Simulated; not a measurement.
# The substitutional impurity Bi_Ca in CaO (Fm-3m) at charge +1, part 2 of 2

How does the lattice of CaO (Fm-3m) respond to Bi_Ca at charge +1, and which states lie at the filling edge? The model is a cell of 54 host atoms with 1 Ca taken out and 1 Bi put in.

Plane-wave PAW DFT, r2SCAN; relaxation and single points of a defect supercell at fixed charge in a uniform background.

So far: Set-up; Relaxing the atoms, r2SCAN.

### 3. Levels and charges at this geometry

Level of this step: plane-wave PAW DFT, r2SCAN; single point of a charged defect supercell on the structure relaxed with r2SCAN; PAW set soft_1.

Defect states can disperse in a cell of this size, so the energy is taken again at a 2×2×2 shifted mesh, on the relaxed structure. This run also reports how far each state near the gap is spread.

The sampling is now a 2×2×2 shifted mesh.

qp1.point/input.yaml reads:

```yaml
crystal:
  checkpoint: "../qp1.relax.run"
  host: checkpoint
total_charge: 1
basis:
  ecutwfc: 500
  xc_grid: 2
hamiltonian:
  xc: r2scan
  pseudopotentials: { kind: paw, paw: { folder: soft_1 } }
kpoints:
  mp_grid: { grid: [2, 2, 2], shift: [0.5, 0.5, 0.5] }
scf:
  occupations: { method: fermi_dirac, width: 0.01 }
  max_iter: 100
output:
  forces: true
  eigenvalues: true
  charged_corrections:
    epsilon: 3.85
    static_epsilon: 16.67
    defect_position: [0.666667, 0.666667, 0.333333]
  eigenstates: { localisation: true }
  populations: true
  band_densities: [{ bands: [v1, v1] }, { bands: [c1, c1] }]
  write_density: true
  write_potential: true
  volumetric_format: npy
checkpoint:
  read: "../qp1.relax.run"
  write: "../qp1.point.run"
  compress: false
  write_wavefunctions: false
  write_every: 100000
```

On the command line:

```console
$ dft run input.yaml --threads 4 --pin off --max-ram 7536MiB --backend cpu --events-out ev --progress --plain --runs-dir out
```

Numbers of over 12 decimals in the logs are rounded to 6 here.

Output:

```text
[...]
crystal.checkpoint: the structure is that of <dir>, a `relax` run, at its step 5: its result, under r2scan at a charge of 1 e; 54 atoms read, 0 with a starting moment; crystal.structure_sha256 for this input is
[...]
Crystal: 54 atoms, lattice volume = 744.345 Å³
Basis set: ecut = 500 eV, 18883 PW (Γ), exchange–correlation on 150×150×150 points (8 copies of the dense FFT grid, shifted against one another)
Bands: 272, of which v1, the nominal top of the filled ones, is band 218 counted from 1 (217 counted from 0)
Symmetry: 1 space group operations
[...]
k-points: 4 of 8 (time reversal used)
[...]
Stability of the state it starts from, as read at its close in the unpolarized treatment: not read negative (Ritz values of 1 − χ₀K, real part plus size of imaginary part, from 1.0 to 1.1, by its mixing steps under no symmetry)
[...]
SCF iter   6: F=-75237.269857 eV  HF=-75237.269857 eV  |F-HF|=3.29e-9  |Δ(HF+E_count)|=   9.19e-8  Δρ=1.78e-6  dr2=1.36e-8  dr2_τ=2.52e-9  ethr=2.29e-11  ⟨swp⟩=20.8  Hψ=8712  notcnv=0
SCF 1 converged in 6 iterations: F = -75237.269857 eV  dr2 = 1.36e-8
[...]
SCF converged after 6 iterations
Free energy (F): -75237.269857 eV
[...]
Internal energy: -75237.269857 eV  (E = F + TS)
E sigma→0 (E₀):  -75237.269857 eV
Fermi energy:    10.229716 eV
[...]
--- Forces (eV/Å), atoms counted from 1 ---
  atom   1  Ca    -0.00776435    -0.00201567    -0.01292596
  atom   2  O     -0.00678267    -0.00724746     0.00080036
  [... 18 atoms left out ...]
  atom  21  Ca    -0.01136231     0.00806505    -0.00017906
  [... 6 atoms left out ...]
  atom  28  O     -0.01838254    -0.01693506    -0.03723448
  [... 3 atoms left out ...]
  atom  32  O     -0.01902296    -0.02877369    -0.01859595
  atom  33  Ca    -0.00305488     0.00695601     0.00698343
  atom  34  O      0.03952415     0.01956817     0.01915155
  [... 4 atoms left out ...]
  atom  39  Ca    -0.01233126     0.00150285    -0.00465635
  [... 4 atoms left out ...]
  atom  44  O     -0.03218885    -0.01757866    -0.01602018
  [... 1 atom left out ...]
  atom  46  O      0.01728045     0.04333458     0.01792884
  [... 3 atoms left out ...]
  atom  50  O      0.01998406     0.01883400     0.03512757
  atom  51  Bi    -0.00593750    -0.00809982     0.00056684
  [... 3 atoms left out ...]
  max |Σ_I F_I| component: 4.80e-2 eV/Å
--- Charged-cell corrections in eV (Makov–Payne, q = +1.000 e, ε = 3.850 of the electrons, 16.670 with the ions) ---
[...]
E_corr1          = +0.595995  (monopole, q²α_M/2εL)
  F Makov-Payne    = n/a  (the rows are of the electrons' constant alone; dft place-levels tells what screens the charge)
[...]
--- Band table (eV) ---
[...]
[... further k-points left out ...]
--- Löwdin populations: 54 sites ---
  site symbol       q [e]
     0     Ca      8.3308
     1      O      7.3646
  [... 18 atoms left out ...]
    20     Ca      8.3312
  [... 6 atoms left out ...]
    27      O      7.2327
  [... 3 atoms left out ...]
    31      O      7.2337
    32     Ca      8.3313
    33      O      7.2324
  [... 4 atoms left out ...]
    38     Ca      8.3313
  [... 4 atoms left out ...]
    43      O      7.2332
  [... 1 atom left out ...]
    45      O      7.2319
  [... 3 atoms left out ...]
    49      O      7.2329
    50     Bi     13.7363
  [... 3 atoms left out ...]
  spilling = 0.017379 (of n_electrons = 436.000000)
--- Band densities, each state counted as filled ---
  window                                       electrons  max residual (eV)  cut levels
  bands: [v1, v1]                               2.000000             1.8e-9           0
  bands: [c1, c1]                               2.000000             1.1e-4           0
```

It took 1.9 min on 4 threads of Arm Neoverse V1, shared host; peak memory 4.8 GiB; 7.2 min of CPU time.

Under r2SCAN at a 2×2×2 shifted mesh the largest force component on this structure is 0.04 eV/Å.

From eigenstates.tsv, first k-point; energies on the run's zero. The participation number counts the atoms that a state is spread over, of 54; bands count from 0.

```csv
spin,band,energy (eV),occupation,participation,largest share on,share
both,212,7.312,2.00,20.3,O52,0.09
both,213,7.314,2.00,19.0,O8,0.08
both,214,7.420,2.00,23.9,O54,0.06
both,215,7.577,2.00,25.0,O26,0.06
both,216,7.578,2.00,25.0,O52,0.06
both,217,8.214,2.00,9.5,Bi51,0.15
both,218,12.399,0.00,46.8,Bi51,0.04
both,219,12.445,0.00,45.7,Ca1,0.03
both,220,12.445,0.00,45.7,Ca3,0.03
both,221,12.712,0.00,18.5,Bi51,0.18
both,222,12.802,0.00,14.2,Bi51,0.21
```

Under r2SCAN at the first k-point of a 2×2×2 shifted mesh, the highest filled state is spread over 9 of 54 atoms, and the lowest empty one, 4.19 eV above it, is spread over 47 of 54 atoms.

Valence electrons by atom (Löwdin), nearest atoms first, with the excess over far atoms of the same element, which can also hold differences between inequivalent host sites (the log counts sites from 0):

```csv
atom,distance from the centre (Å),electrons,excess
Bi51,0.01,13.736,-
O34,2.40,7.232,-0.132
O32,2.40,7.234,-0.131
O28,2.40,7.233,-0.132
O50,2.40,7.233,-0.132
O46,2.40,7.232,-0.133
O44,2.41,7.233,-0.132
Ca21,3.42,8.331,-0.002
```

Smooth density of the highest filled band in the ac plane at fractional y = 0.667, through the centre, with atoms of Ca and Bi within 0.45 Å of it.

Ten even steps from '0' (-0.051 Å⁻³) to '9' (0.060 Å⁻³), each cell a mean:
```
44444444444444444444444444444
44444444444444444444444444444
44444444444444444444444444444
44444444444444444444444444444
44444444444444444444444444444
44444444444444444444444444444
44444444444444444444444444444
44444444444444444444444444444
44444444444444444444444444444
44444444444444444444444444444
44444444444444444444444444444
44444444444444444444444444444
44444444444444445665444444444
44444444444444457998654444444
44444444444444458977975444444
44444444444444457940497544444
44444444444444445883389644444
44444444444444444589999644444
44444444444444444456787544444
44444444444444444444455444444
44444444444444444444444444444
44444444444444444444444444444
44444444444444444444444444444
44444444444444444444444444444
```
Columns run along a (10.2 Å), rows up along c (10.2 Å). Atoms in or near the plane, at fractional coordinates: Ca at (0.00, 0.00), Ca at (0.00, 0.33), Ca at (0.00, 0.67), Ca at (0.33, 0.00), Ca at (0.33, 0.33), Ca at (0.33, 0.67), Ca at (0.67, 0.00), Bi at (0.67, 0.33), Ca at (0.67, 0.67).

Smooth density of the lowest empty band in the ac plane at fractional y = 0.667, through the centre, with atoms of Ca and Bi within 0.45 Å of it.

Ten steps, logarithmic in the rise over the least value, from '0' (0.61 × 1e-3 Å⁻³) to '9' (9.83 × 1e-3 Å⁻³), each cell a mean:
```
99987678999997667899998666789
99987777899987767789998665668
78876677777777667777887665566
67766667766666667777777666666
67776667776666667777777666676
87777778987655667899877767888
99777789999766667999987667899
99976679999986667999997667899
99976667899997667899998666799
99976656789987666789998666678
78776655667876566677887656667
66766665566765455677777655666
66676666666666544678777766666
87777778887766652267887777788
99877789999876676267788777999
99977789999987778688878877899
99987778999998778888756777789
99987777889988778887503666678
77777777777777777788753356667
66666666666666667777765445666
66556667776665567777766555677
76656678887766667898776666788
98666679999876667999987667899
99876678999987667999997667899
```
Columns run along a (10.2 Å), rows up along c (10.2 Å). Atoms in or near the plane, at fractional coordinates: Ca at (0.00, 0.00), Ca at (0.00, 0.33), Ca at (0.00, 0.67), Ca at (0.33, 0.00), Ca at (0.33, 0.33), Ca at (0.33, 0.67), Ca at (0.67, 0.00), Bi at (0.67, 0.33), Ca at (0.67, 0.67).

Electrostatic potential energy in the ac plane at fractional y = 0.667, through the centre, with atoms of Ca and Bi within 0.45 Å of it. With pseudopotentials it is smooth inside the atoms' cores, unlike the true potential.

Ten even steps from '_' (-57 eV) to '@' (12 eV), each cell a mean:
```
____==%%@@@@@@%%++..__..**%%@@@@@@##--____--##@@@@@@@@**::
====++%%@@@@@@@@%%**====##%%@@@@@@@@##++==++##@@@@@@@@@@##
%%%%%%%%@@@@@@@@@@@@%%%%%%@@@@@@@@@@@@%%%%%%%%@@@@@@@@@@@@
@@@@@@@@@@@@@@@@@@@@@@@@@@@@@@@@@@@@@@@@@@@@@@@@@@@@@@@@@@
@@@@@@@@@@@@@@@@@@@@@@@@@@@@@@@@@@@@@@@@@@@@@@@@@@@@@@@@@@
%%@@@@@@@@@@%%##**##%%@@@@@@@@@@%%##**##%%@@@@@@@@@@%%####
--**%%@@@@@@%%++::..==##@@@@@@@@%%==::::++%%@@@@@@@@##--::
__::**@@@@@@%%**..____==%%@@@@@@%%++______++%%@@@@@@##--__
__..==%%@@@@@@%%++..__::**@@@@@@@@##==..__--##@@@@@@@@**::
++==**%%@@@@@@@@%%**++++##%%@@@@@@@@%%**==++##@@@@@@@@@@##
%%%%%%@@@@@@@@@@@@@@%%%%%%@@@@@@@@@@@@@@%%%%%%@@@@@@@@@@@@
@@@@@@@@@@@@@@@@@@@@@@@@@@@@@@@@@@@@@@@@@@@@@@@@@@@@@@@@@@
@@@@@@@@@@@@@@@@@@@@@@@@@@@@@@@@%%%%%%@@@@@@@@@@@@@@@@@@@@
%%@@@@@@@@@@%%##**##%%@@@@@@@@%%##++==**##@@@@@@@@@@%%####
--**%%@@@@@@%%++::::==##@@@@@@%%**--..::--##@@@@@@@@##==::
__::**@@@@@@%%**..____==%%@@@@@@##--..__..--##@@@@@@##==__
____==%%@@@@@@%%++..__::**@@@@@@%%++::....::++%%@@@@@@##--
++==++%%@@@@@@@@%%**====##%%@@@@@@%%**==::--++%%@@@@@@@@##
%%%%%%@@@@@@@@@@@@@@%%%%%%@@@@@@@@@@@@%%##**##%%@@@@@@@@@@
@@@@@@@@@@@@@@@@@@@@@@@@@@@@@@@@@@@@@@@@@@@@@@@@@@@@@@@@@@
@@@@@@@@@@@@@@@@@@@@@@@@@@@@@@@@@@@@@@@@@@@@@@@@@@@@@@@@@@
%%@@@@@@@@@@%%######%%@@@@@@@@@@%%####%%@@@@@@@@@@@@%%####
--**%%@@@@@@%%**::::==##@@@@@@@@%%++::--**%%@@@@@@@@##==::
__::**@@@@@@@@**..____--%%@@@@@@%%==____..++%%@@@@@@##--__
```
Columns run along a (10.2 Å; values clipped at the 3rd and 97th percentile), rows up along c (10.2 Å). Atoms in or near the plane, at fractional coordinates: Ca at (0.00, 0.00), Ca at (0.00, 0.33), Ca at (0.00, 0.67), Ca at (0.33, 0.00), Ca at (0.33, 0.33), Ca at (0.33, 0.67), Ca at (0.67, 0.00), Bi at (0.67, 0.33), Ca at (0.67, 0.67).

From the caveats of place-levels on the r2SCAN run of this state at a 2×2×2 shifted mesh, each cut to its opening words:

- charge +1: it parts from the run at its places by a charge that spreads by about 3.8 Å along one vector (1.4 Å or more is wide), by its potential at epsilon 3.85, taken [...]
- charge +1: its alignment with the host at atomic sites is doubtful: the cell is too small to show whether the defect's potential has decayed: take a larger one

### 4. Outcome

| Item | Value |
| --- | --- |
| charge | +1 |
| total moment | none, the run has no spin polarisation |
| energy gained in the first finished relaxation of this state as set up | 0.77 eV, from the randomly displaced start |
| largest displacement from the ideal sites | 0.04 Å |
| neighbours of Bi51 | O 2.40, O 2.40, O 2.40, O 2.40, O 2.40, O 2.41 Å |
| move of Bi51 off its site | 0.00 Å |
| highest filled state at the first k-point | spread over 9 of 54 atoms |
| lowest empty state at the first k-point | 4.19 eV above it, spread over 47 of 54 atoms |

**Reading.** At charge +1 the cell relaxes by 0.77 eV from its start (a figure that depends in part on that start) in its first finished relaxation; after the last one (r2SCAN) atoms stand up to 0.04 Å from the ideal sites; at the first k-point the highest filled state is spread over 9 of 54 atoms and the lowest empty one lies 4.19 eV above it. place-levels (r2SCAN) holds charge +1 at 0 μB, and puts (+1/0) at 4.01 eV above the valence top, with a gap of 4.20 eV. The energy fell by 0.770 eV from the randomly displaced start; against the sites as typed, Ca47 ends farthest off, by 0.04 Å, once the mean shift is taken out. Against a neutral run at the same places, place-levels reads the difference in charge as wide (3.84 Å where it is widest against the cell, wide from 1.44 Å); the carrier so read can be that of either run. Limits: r2SCAN makes the gap too small and tends to spread out bound carriers; spin–orbit coupling, which can matter with heavy atoms, is left out.

[Logs are printed without paths, hosts, clocks, repeated set-up lines and the standing remarks that a program may print on its own settings, such as how far it seeks lower states.]

[Hosts, paths, dates, database ids (printed as entryN), source tags and the programs' standing remarks are cut or masked in the printed files.]

[A defect's name tells the site on which it was built; relaxed atoms can leave that site.]

[For some hosts the program warned that the k-mesh of the response run may be too coarse for force constants and the static dielectric constant; such warnings are not shown here.]
